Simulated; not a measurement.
# Ba2ZnF6 (I4/mmm): the host for defect calculations, part 2 of 3

Before any defect goes in: Ba2ZnF6 (I4/mmm) at rest, and how it screens a charge.

Plane-wave PAW DFT, PBEsol; relaxation of the host's cell and atoms; PAW set soft_1 (the session's first sound run).

So far: Starting point; Host cell relaxation. The relaxed cell has a = 4.108, c = 15.851 Å (conventional setting).

### Step 3. Dielectric tensors of the host

The response to a uniform electric field gives the electronic dielectric tensor.

This step: plane-wave PAW DFPT, PBEsol; dielectric tensors, Born charges and zone-centre modes of the host; PAW set soft_1.

The input, eps/input.yaml:

```yaml
crystal:
  lattice:
    - [-2.0538989683, 2.0538989683, 7.9257012594]
    - [2.0538989683, -2.0538989683, 7.9257012594]
    - [2.0538989683, 2.0538989683, -7.9257012594]
  atoms:
    - { symbol: Ba, position: [0.8488405789, 0.8488405789, 0.0] }
    - { symbol: Ba, position: [0.1511594211, 0.1511594211, 0.0] }
    - { symbol: Zn, position: [0.5, 0.5, 0.0] }
    - { symbol: F, position: [0.6223545055, 0.6223545055, 0.0] }
    - { symbol: F, position: [0.3776454945, 0.3776454945, 0.0] }
    - { symbol: F, position: [0.5, 0.0, 0.5] }
    - { symbol: F, position: [0.25, 0.75, 0.5] }
    - { symbol: F, position: [0.75, 0.25, 0.5] }
    - { symbol: F, position: [0.0, 0.5, 0.5] }
basis:
  ecutwfc: 420
hamiltonian:
  xc: pbesol
  pseudopotentials: { kind: paw, paw: { folder: soft_1 }, xc_functional: pbe }
kpoints:
  mp_grid: { grid: [8, 8, 8] }
scf:
  occupations: { method: fixed }
  max_iter: 100
phonons:
  method: dfpt
  dielectric: true
  rigid_motions: translations
```

The run is started by

```sh
> dft run input.yaml --threads 4 --pin off --max-ram 15073MiB --backend cpu --events-out ev --progress --plain --runs-dir out
```

Numbers of over 12 decimals in the logs are rounded to 6 here.

The program printed:

```text
[...]
Crystal: 9 atoms, lattice volume = 133.738 Å³
Basis set: ecut = 420 eV, 2615 PW (Γ), exchange–correlation on 120×120×120 points (8 copies of the dense FFT grid, shifted against one another)
Bands: 46, of which v1, the nominal top of the filled ones, is band 37 counted from 1 (36 counted from 0)
Symmetry: 16 space group operations
k-points: 260 of 512 (irreducible under 1 space group operation, time reversal used)
[...]
SCF iter   1: F=—  HF=-19832.511646 eV  |F-HF|=—  |Δ(HF+E_count)|=         —  Δρ=1.78e-1  dr2=3.44e1  ethr=3.10e-3  ⟨swp⟩=6.8  Hψ=52064  notcnv=0  defer=1511
[...]
SCF iter  16: F=-19822.567393 eV  HF=-19822.567393 eV  |F-HF|=0.00e0  |Δ(HF+E_count)|=  1.09e-11  Δρ=1.41e-7  dr2=2.06e-11  ethr=1.00e-12  ⟨swp⟩=17.2  Hψ=88395  notcnv=0
SCF 1 converged in 16 iterations: F = -19822.567393 eV  dr2 = 2.06e-11
[...]
NSCF: frozen V_eff on 3 k-points
DFPT response loops at Γ: preconditioner auto → Resta (q_TF=auto, 2.472 Å⁻¹)  ε∞=3.5 (no band partly filled); β = 1.00, the filter's whole step (`scf.mixing.beta` (0.50) is not read by the response loops at its default; [...]
SCF converged after 16 iterations
Free energy (F): -19822.567393 eV
[...]
Internal energy: -19822.567393 eV  (E = F + TS)
E sigma→0 (E₀):  -19822.567393 eV
Fermi energy:    5.771401 eV
[...]
--- Band table (eV; the first three rows and the last of 260) ---
[...]
[... further k-points left out ...]
--- Phonons (Γ-DFPT): 11 representative perturbations + reference, on 260 of 512 k-points (Σ response iterations 41) ---
  k mesh reduced under 1 symmetry operation, with k and −k counted as one. Each operation leaves every solved perturbation unchanged. A smaller set is not considered because the run solves the response to a homogeneous field
  ASR residual: 1.592e-4 → 0.000e0 eV/Å²; symmetrization residual: 2.860e-5 eV/Å²
  ASR residual per site (eV/Å²): 2.92e-5 2.92e-5 1.59e-4 8.73e-5 8.73e-5 6.50e-5 8.51e-5 8.51e-5 6.50e-5
  Γ frequencies (cm⁻¹): 0.00 0.00 0.00 55.78 55.78 66.38 72.91 72.91 117.11 117.11 120.56 142.43 148.82 148.82 159.23 159.23 210.28 218.51 218.51 231.12 281.71 281.71 318.35 399.83 399.83 411.42 463.21
  ε∞ (high-frequency dielectric tensor):
        2.717926    -0.000000     0.000000
        0.000000     2.717926    -0.000000
       -0.000000     0.000000     2.664333
  ε⁰ (static dielectric tensor: ions relaxed, cell fixed):
       22.511162    -0.000000    -0.000000
       -0.000000    22.511162    -0.000000
       -0.000000    -0.000000    20.313398
  ε⁰ − ε∞ (ionic part):
       19.793236    -0.000000    -0.000000
       -0.000000    19.793236    -0.000000
       -0.000000    -0.000000    17.649065
  softest optical mode at Γ: 55.78 cm⁻¹; the repairs (sum rule, projections) moved no ω² at Γ by more than (3.51 cm⁻¹)²
  Born effective charges Z* (e; rows j = field, columns β = displacement):
    site 0:
         2.75808   -0.00000    0.00000
        -0.00000    2.75808   -0.00000
         0.00000    0.00000    2.64678
    site 1:
         2.75808   -0.00000   -0.00000
         0.00000    2.75808    0.00000
        -0.00000   -0.00000    2.64678
    site 2:
         2.26450   -0.00000    0.00000
         0.00000    2.26450   -0.00000
         0.00000   -0.00000    2.21502
    site 3:
        -1.20929    0.00000   -0.00000
        -0.00000   -1.20929    0.00000
        -0.00000    0.00000   -1.25205
    site 4:
        -1.20929    0.00000    0.00000
        -0.00000   -1.20929   -0.00000
         0.00000   -0.00000   -1.25205
    site 5:
        -1.71216    0.00000    0.00000
         0.00000   -0.97690   -0.00000
         0.00000   -0.00000   -1.10056
    site 6:
        -1.33651   -0.00000    0.00000
         0.00000   -1.33651   -0.00000
         0.00000   -0.00000   -1.40168
    site 7:
        -1.33651   -0.00000   -0.00000
         0.00000   -1.33651   -0.00000
        -0.00000    0.00000   -1.40168
    site 8:
        -0.97690   -0.00000    0.00000
        -0.00000   -1.71216   -0.00000
         0.00000   -0.00000   -1.10056
  Z* charge neutrality: 5.162e-5 e pre-enforcement
  k-mesh period / interband length: 32.9 Å / 1.00 Å = 32.88 at k = (0.0000, 0.0000, 0.0000), direct gap 5.897 eV — 14 or more, which is no proof of convergence
  optical modes at Γ without the LO–TO term, one row a degenerate level:
      ω (cm⁻¹)  modes    IR ((D/Å)²/amu)
         55.78      2             4.7587
         66.38      1             4.1795
         72.91      2             0.0000
        117.11      2             2.0420
[...]
optical modes at Γ + LO–TO along q̂ = [1.0000, 0.0000, 0.0000]:
      ω (cm⁻¹)  modes    IR ((D/Å)²/amu)
[...]
optical modes at Γ + LO–TO along q̂ = [0.0000, 1.0000, 0.0000]:
      ω (cm⁻¹)  modes    IR ((D/Å)²/amu)
[...]
optical modes at Γ + LO–TO along q̂ = [0.0000, 0.0000, 1.0000]:
      ω (cm⁻¹)  modes    IR ((D/Å)²/amu)
[...]
123.26      1             0.6651
        142.43      1             0.0000
        148.82      2             0.0000
        159.23      2            17.0298
        218.51      2             4.6958
        231.12      1             0.0000
        252.31      1             1.6958
        281.71      2             0.0000
        373.15      1             6.4769
        399.83      2             5.4220
        411.42      1             0.0000
        489.74      1             6.7680
```

It took 23 min on 4 threads of Arm Neoverse V2, shared host; peak memory 6.5 GiB.

Electronic dielectric tensor:

```
2.72 0.00 0.00
0.00 2.72 0.00
0.00 0.00 2.66
```

Static dielectric tensor:

```
22.51  0.00  0.00
 0.00 22.51  0.00
 0.00  0.00 20.31
```

The principal values of the electronic dielectric tensor are 2.66, 2.72 and 2.72. The principal values of the static dielectric tensor are 20.31, 22.51 and 22.51.

### Step 4. Primitive cell on a dense mesh

A dense mesh gives the host's converged energy, against which the supercell's sampling is tested.

This step: plane-wave PAW DFT, PBEsol; single point of the host's primitive cell on a dense mesh; PAW set soft_1.

dense/input.yaml, as its differences from eps/input.yaml of step 3:

```diff
@@ -17,2 +17,3 @@
   ecutwfc: 420
+  xc_grid: 2
 hamiltonian:
@@ -21,9 +22,5 @@
 kpoints:
-  mp_grid: { grid: [8, 8, 8] }
+  mp_grid: { grid: [9, 9, 9] }
 scf:
-  occupations: { method: fixed }
-  max_iter: 100
-phonons:
-  method: dfpt
-  dielectric: true
-  rigid_motions: translations
+  occupations: { method: fermi_dirac, width: 0.01 }
+  max_iter: 80
```

The program printed:

```text
[...]
Crystal: 9 atoms, lattice volume = 133.738 Å³
Basis set: ecut = 420 eV, 2615 PW (Γ), FFT grids on a1+a3, a2+a3, a3, exchange–correlation on 60×60×120 points (8 copies of the dense FFT grid, shifted against one another)
Bands: 46, of which v1, the nominal top of the filled ones, is band 37 counted from 1 (36 counted from 0)
Symmetry: 16 space group operations
[...]
k-points: 75 of 729
[...]
SCF iter   1: F=—  HF=-19832.511674 eV  |F-HF|=—  |Δ(HF+E_count)|=         —  Δρ=1.78e-1  dr2=3.42e1  ethr=3.10e-3  ⟨swp⟩=14.7  Hψ=22636  notcnv=0
[...]
SCF iter  12: F=-19822.567415 eV  HF=-19822.567415 eV  |F-HF|=7.42e-9  |Δ(HF+E_count)|=   1.23e-7  Δρ=4.23e-6  dr2=3.07e-8  ethr=1.81e-10  ⟨swp⟩=1.0  Hψ=9189  notcnv=0
SCF 1 converged in 12 iterations: F = -19822.567415 eV  dr2 = 3.07e-8
[...]
SCF converged after 12 iterations
Free energy (F): -19822.567415 eV
[...]
Internal energy: -19822.567415 eV  (E = F + TS)
E sigma→0 (E₀):  -19822.567415 eV
Fermi energy:    8.201856 eV
[...]
```

It took 10 s on 4 threads; peak memory 0.67 GiB; 40 s of CPU time.

### Step 5. Self-consistent run

This step: plane-wave PAW DFT, PBEsol; single point of the defect-free supercell, a test of its k-points; PAW set soft_1.

System of this step: Ba2ZnF6 (I4/mmm). Symmetry: I4/mmm, No. 139, tetragonal system. Conventional cell: a = 4.108 Å, b = 4.108 Å, c = 15.851 Å, α = 90.00°, β = 90.00°, γ = 90.00°. Nearest to Ba lie 12 F at 2.58 to 3.16 Å. Nearest to Zn lie 6 F at 1.94 to 2.05 Å. F has 1 Zn at 1.94 Å and 4 Ba at 2.94 Å nearest. Nearest to F lie 2 Zn at 2.05 Å and 4 Ba at 3.16 Å. F has 4 Ba at 2.58 Å nearest. Farther neighbours and most contacts between anions are not listed.

The input, pristine.sampling/input.yaml:

```yaml
crystal:
  lattice:
    - [0.0, -8.2155958734, 0.0]
    - [8.2155958734, 0.0, 0.0]
    - [-2.0538989683, 2.0538989683, 7.9257012594]
  atoms:
    - { symbol: Ba, position: [0.4244202894, 0.4244202894, 0.6976811579] }
    - { symbol: Ba, position: [0.0755797106, 0.0755797106, 0.3023188421] }
    - { symbol: Zn, position: [0.25, 0.25, 0.0] }
    - { symbol: F, position: [0.3111772528, 0.3111772528, 0.2447090109] }
    - { symbol: F, position: [0.1888227472, 0.1888227472, 0.7552909891] }
    - { symbol: F, position: [0.25, 0.0, 0.0] }
    - { symbol: F, position: [0.125, 0.375, 0.5] }
    - { symbol: F, position: [0.375, 0.125, 0.5] }
    - { symbol: F, position: [0.0, 0.25, 0.0] }
    - { symbol: Ba, position: [0.4244202894, 0.9244202894, 0.6976811579] }
    - { symbol: Ba, position: [0.0755797106, 0.5755797106, 0.3023188421] }
    - { symbol: Zn, position: [0.25, 0.75, 0.0] }
    - { symbol: F, position: [0.3111772528, 0.8111772528, 0.2447090109] }
    - { symbol: F, position: [0.1888227472, 0.6888227472, 0.7552909891] }
    - { symbol: F, position: [0.25, 0.5, 0.0] }
    - { symbol: F, position: [0.125, 0.875, 0.5] }
    - { symbol: F, position: [0.375, 0.625, 0.5] }
    - { symbol: F, position: [0.0, 0.75, 0.0] }
    - { symbol: Ba, position: [0.9244202894, 0.4244202894, 0.6976811579] }
    - { symbol: Ba, position: [0.5755797106, 0.0755797106, 0.3023188421] }
    - { symbol: Zn, position: [0.75, 0.25, 0.0] }
    - { symbol: F, position: [0.8111772528, 0.3111772528, 0.2447090109] }
    - { symbol: F, position: [0.6888227472, 0.1888227472, 0.7552909891] }
    - { symbol: F, position: [0.75, 0.0, 0.0] }
    - { symbol: F, position: [0.625, 0.375, 0.5] }
    - { symbol: F, position: [0.875, 0.125, 0.5] }
    - { symbol: F, position: [0.5, 0.25, 0.0] }
    - { symbol: Ba, position: [0.9244202894, 0.9244202894, 0.6976811579] }
    - { symbol: Ba, position: [0.5755797106, 0.5755797106, 0.3023188421] }
    - { symbol: Zn, position: [0.75, 0.75, 0.0] }
    - { symbol: F, position: [0.8111772528, 0.8111772528, 0.2447090109] }
    - { symbol: F, position: [0.6888227472, 0.6888227472, 0.7552909891] }
    - { symbol: F, position: [0.75, 0.5, 0.0] }
    - { symbol: F, position: [0.625, 0.875, 0.5] }
    - { symbol: F, position: [0.875, 0.625, 0.5] }
    - { symbol: F, position: [0.5, 0.75, 0.0] }
basis:
  ecutwfc: 420
  xc_grid: 2
hamiltonian:
  xc: pbesol
  pseudopotentials: { kind: paw, paw: { folder: soft_1 }, xc_functional: pbe }
kpoints:
  mp_grid: { grid: [1, 1, 1], shift: [0.25, 0.25, 0.25] }
scf:
  occupations: { method: fermi_dirac, width: 0.01 }
  max_iter: 80
```

The program printed:

```text
[...]
Crystal: 36 atoms, lattice volume = 534.953 Å³
Basis set: ecut = 420 eV, 10469 PW (Γ), exchange–correlation on 120×120×120 points (8 copies of the dense FFT grid, shifted against one another)
Bands: 184, of which v1, the nominal top of the filled ones, is band 148 counted from 1 (147 counted from 0)
Symmetry: 16 space group operations
[...]
k-points: 1
[...]
SCF iter   1: F=—  HF=-79329.988128 eV  |F-HF|=—  |Δ(HF+E_count)|=         —  Δρ=1.78e-1  dr2=1.37e2  ethr=3.10e-3  ⟨swp⟩=9.0  Hψ=967  notcnv=0  defer=23
[...]
SCF iter  12: F=-79290.268339 eV  HF=-79290.268339 eV  |F-HF|=2.15e-8  |Δ(HF+E_count)|=   1.22e-7  Δρ=5.49e-6  dr2=1.28e-7  ethr=1.81e-10  ⟨swp⟩=3.0  Hψ=412  notcnv=0
SCF 1 converged in 12 iterations: F = -79290.268339 eV  dr2 = 1.28e-7
[...]
SCF converged after 12 iterations
Free energy (F): -79290.268339 eV
[...]
Internal energy: -79290.268339 eV  (E = F + TS)
E sigma→0 (E₀):  -79290.268339 eV
Fermi energy:    8.509814 eV
[...]
```

It took 2.8 s on 4 threads; peak memory 0.85 GiB; 9.9 s of CPU time.

Numbers from this step:

```yaml
energy_over_dense_mesh: 3.67e-5 eV/atom
```

### Step 6. Defect free supercell relaxed from its symmetric sites

This cell, the one that will hold the defects, is built from the relaxed host. Its coarser k-points can move the atoms a little, so it is relaxed from the symmetric sites, as the reference for the test of stability.

This step: plane-wave PAW DFT, PBEsol; relaxation of the defect-free supercell from its symmetric sites; PAW set soft_1.

pristine.symmetric/input.yaml, as its differences from pristine.sampling/input.yaml of step 5:

```diff
@@ -53 +53,12 @@
   max_iter: 80
+output:
+  forces: true
+relax:
+  f_tol: 0.01
+  max_steps: 60
+  escape_saddle: false
+checkpoint:
+  write: "../pristine.symmetric.run"
+  compress: false
+  write_wavefunctions: false
+  write_every: 100000
```

The program printed:

```text
[...]
Crystal: 36 atoms, lattice volume = 534.953 Å³
Basis set: ecut = 420 eV, 10469 PW (Γ), exchange–correlation on 120×120×120 points (8 copies of the dense FFT grid, shifted against one another)
Bands: 184, of which v1, the nominal top of the filled ones, is band 148 counted from 1 (147 counted from 0)
Symmetry: 16 space group operations
[...]
k-points: 1
[...]
SCF iter   1: F=—  HF=-79329.988123 eV  |F-HF|=—  |Δ(HF+E_count)|=         —  Δρ=1.78e-1  dr2=1.37e2  ethr=3.10e-3  ⟨swp⟩=9.0  Hψ=967  notcnv=0  defer=23
[...]
SCF iter  10: F=-79290.268339 eV  HF=-79290.268338 eV  |F-HF|=4.85e-7  |Δ(HF+E_count)|=   1.33e-5  Δρ=1.70e-5  dr2=1.83e-6  ethr=8.45e-10  ⟨swp⟩=3.0  Hψ=720  notcnv=0
SCF 1 converged in 10 iterations: F = -79290.268339 eV  dr2 = 1.83e-6
[...]
relax step   1: F+E_penalty+E_count = -79290.26833872 eV  Δ(F+E_penalty+E_count) = +0.000e0 eV  max|allowed force component| = 5.187e-3 eV/Å  Δτ_max = 0.0000 Å  (10 SCF iters, dr2 threshold 2.50e-6 eV, accepted)
[...]
SCF iter   4: F=-79290.268339 eV  HF=-79290.268339 eV  |F-HF|=6.40e-9  |Δ(HF+E_count)|=   1.36e-8  Δρ=1.31e-6  dr2=7.41e-9  ethr=3.38e-11  ⟨swp⟩=2.0  Hψ=614  notcnv=0
SCF 2 converged in 4 iterations: F = -79290.268339 eV  dr2 = 7.41e-9
relax step   2: F+E_penalty+E_count = -79290.26833919 eV  Δ(F+E_penalty+E_count) = -4.708e-7 eV  max|allowed force component| = 5.159e-3 eV/Å  Δτ_max = 0.0000 Å  (4 SCF iters, accepted)
SCF converged after 4 iterations
Free energy (F): -79290.268339 eV
[...]
Internal energy: -79290.268339 eV  (E = F + TS)
E sigma→0 (E₀):  -79290.268339 eV
Fermi energy:    8.509828 eV
[...]
--- Forces (eV/Å), atoms counted from 1 ---
  atom   1  Ba    -0.00174346     0.00174346     0.00106607
  atom   2  Ba     0.00174346    -0.00174346    -0.00106607
  atom   3  Zn    -0.00000000     0.00000000     0.00000000
  atom   4  F      0.00304923    -0.00304923     0.00515927
  atom   5  F     -0.00304923     0.00304923    -0.00515927
  atom   6  F      0.00000000     0.00000000    -0.00000000
  atom   7  F     -0.00050636    -0.00050636     0.00000000
  atom   8  F      0.00050636     0.00050636    -0.00000000
  atom   9  F     -0.00000000     0.00000000    -0.00000000
  atom  10  Ba    -0.00174346     0.00174346     0.00106607
  atom  11  Ba     0.00174346    -0.00174346    -0.00106607
  atom  12  Zn    -0.00000000     0.00000000     0.00000000
  atom  13  F      0.00304923    -0.00304923     0.00515927
  atom  14  F     -0.00304923     0.00304923    -0.00515927
  atom  15  F     -0.00000000     0.00000000     0.00000000
  atom  16  F     -0.00050636    -0.00050636     0.00000000
  atom  17  F      0.00050636     0.00050636     0.00000000
  atom  18  F      0.00000000     0.00000000    -0.00000000
  atom  19  Ba    -0.00174346     0.00174346     0.00106607
  atom  20  Ba     0.00174346    -0.00174346    -0.00106607
  atom  21  Zn    -0.00000000    -0.00000000     0.00000000
  atom  22  F      0.00304923    -0.00304923     0.00515927
  atom  23  F     -0.00304923     0.00304923    -0.00515927
  atom  24  F      0.00000000     0.00000000    -0.00000000
  atom  25  F     -0.00050636    -0.00050636    -0.00000000
  atom  26  F      0.00050636     0.00050636     0.00000000
  atom  27  F     -0.00000000    -0.00000000     0.00000000
  atom  28  Ba    -0.00174346     0.00174346     0.00106607
  atom  29  Ba     0.00174346    -0.00174346    -0.00106607
  atom  30  Zn    -0.00000000    -0.00000000     0.00000000
  atom  31  F      0.00304923    -0.00304923     0.00515927
  atom  32  F     -0.00304923     0.00304923    -0.00515927
  atom  33  F     -0.00000000     0.00000000     0.00000000
  atom  34  F     -0.00050636    -0.00050636     0.00000000
  atom  35  F      0.00050636     0.00050636     0.00000000
  atom  36  F     -0.00000000    -0.00000000     0.00000000
  max |Σ_I F_I| component: 1.73e-18 eV/Å
--- Relaxed structure (2 steps of the walk, 2 accepted, 0 SCFs on fresh bases) ---
  F+E_penalty+E_count = -79290.26833919 eV   max|allowed force component| = 5.159e-3 eV/Å
  atoms:
    - { symbol: Ba, position: [0.424420, 0.424420, 0.697681] }
    - { symbol: Ba, position: [0.0755797106, 0.0755797106, 0.3023188421] }
    - { symbol: Zn, position: [0.25, 0.25, 0.0] }
    - { symbol: F, position: [0.3111772528, 0.3111772528, 0.244709] }
    - { symbol: F, position: [0.1888227472, 0.1888227472, 0.7552909891] }
    - { symbol: F, position: [0.25, 0.0, 0.0] }
    - { symbol: F, position: [0.125, 0.375, 0.5] }
    - { symbol: F, position: [0.375, 0.125, 0.5] }
    - { symbol: F, position: [0.0, 0.25, 0.0] }
    - { symbol: Ba, position: [0.424420, 0.924420, 0.697681] }
    - { symbol: Ba, position: [0.0755797106, 0.5755797106, 0.3023188421] }
    - { symbol: Zn, position: [0.25, 0.750000, 0.0] }
    - { symbol: F, position: [0.3111772528, 0.8111772528, 0.244709] }
    - { symbol: F, position: [0.1888227472, 0.688823, 0.7552909891] }
    - { symbol: F, position: [0.25, 0.5, 0.0] }
    - { symbol: F, position: [0.125, 0.875, 0.5] }
    - { symbol: F, position: [0.375, 0.625, 0.5] }
    - { symbol: F, position: [0.0, 0.750000, 0.0] }
    - { symbol: Ba, position: [0.924420, 0.424420, 0.697681] }
    - { symbol: Ba, position: [0.5755797106, 0.0755797106, 0.3023188421] }
    - { symbol: Zn, position: [0.750000, 0.25, 0.0] }
    - { symbol: F, position: [0.8111772528, 0.3111772528, 0.244709] }
    - { symbol: F, position: [0.688823, 0.1888227472, 0.7552909891] }
    - { symbol: F, position: [0.750000, 0.0, 0.0] }
    - { symbol: F, position: [0.625, 0.375, 0.5] }
    - { symbol: F, position: [0.875, 0.125, 0.5] }
    - { symbol: F, position: [0.5, 0.25, 0.0] }
    - { symbol: Ba, position: [0.924420, 0.924420, 0.697681] }
    - { symbol: Ba, position: [0.5755797106, 0.5755797106, 0.3023188421] }
    - { symbol: Zn, position: [0.750000, 0.750000, 0.0] }
    - { symbol: F, position: [0.8111772528, 0.8111772528, 0.244709] }
    - { symbol: F, position: [0.688823, 0.688823, 0.7552909891] }
    - { symbol: F, position: [0.750000, 0.5, 0.0] }
    - { symbol: F, position: [0.625, 0.875, 0.5] }
    - { symbol: F, position: [0.875, 0.625, 0.5] }
    - { symbol: F, position: [0.5, 0.750000, 0.0] }
```

The job ended after 4.2 s (4 threads; peak memory 0.87 GiB).

Hardly anything moved in the relaxation; the energy changed by under 0.2 meV an atom.

(Part 2 of 3 ends here.)

[Logs are printed without paths, hosts, clocks, repeated set-up lines and the standing remarks that a program may print on its own settings, such as how far it seeks lower states.]

[Hosts, paths, dates, database ids (printed as entryN), source tags and the programs' standing remarks are cut or masked in the printed files.]

[Runs of the host that timed out are not shown.]

[For some hosts the program warned that the k-mesh of the response run may be too coarse for force constants and the static dielectric constant; such warnings are not always shown.]
